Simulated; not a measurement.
Rows from a G0W0 calculation on GeSe (Pnma) (G0W0 on PBE, plane waves, PAW; 2×4×4 mesh, 1159 empty bands, screening to 200 eV), in eV. Spin-orbit coupling is left out.

The database entry behind the starting cell differs from later determinations by our own check (about 0.3 % short), so it need not match the best structure at ambient conditions.

```
row  k  band   start       Σx  Σc at the solution      Vxc
  A  Γ    v1   8.794  -16.494               0.832  -15.089
  B  Γ    v2   8.061  -16.315               1.331  -14.370
  C  Γ    c1   9.529   -8.664              -3.576  -12.104
  D  Γ    c2  11.544   -7.905              -4.144  -11.907
```

Q: Give the quasiparticle energies and the shift of each level.

The quasiparticle equation reads E = start + Σx + Σc(E) − Vxc.

```
row  E (eV)  shift (eV)
  A   8.221      −0.572
  B   7.447      −0.614
  C   9.393      −0.135
  D  11.402      −0.142
```

The gap over the computed points goes from 0.73 eV to 1.17 eV.

Limits: not at the basis limit; no spin-orbit coupling; coarse k mesh.

Measured cost: 63 s on 1 × NVIDIA H100 80GB HBM3 (shared by up to 3 runs) with 3 threads of AMD EPYC 7R13 (Zen 3), shared host (G0W0, PBE, GeSe, 8 atoms, k-mesh 2×4×4, cutoff 420 eV, 1159 empty bands, screening cutoff 200 eV, contour deformation).

[Paths, hosts, dates, memory and timing lines, banners, echoed tables and standing remarks are left out of the program output.]

[Logs are printed without paths, hosts, clocks, repeated set-up lines and the standing remarks that a program may print on its own settings, such as how far it seeks lower states.]

[Runs of the session that timed out or met a known fault of the program may be left out.]

[Cells called generated may have been cut or substituted from an entry of the Crystallography Open Database or the Materials Project.]

[Hosts, paths, dates, database ids (printed as entryN), source tags and the programs' standing remarks are cut or masked in the printed files.]
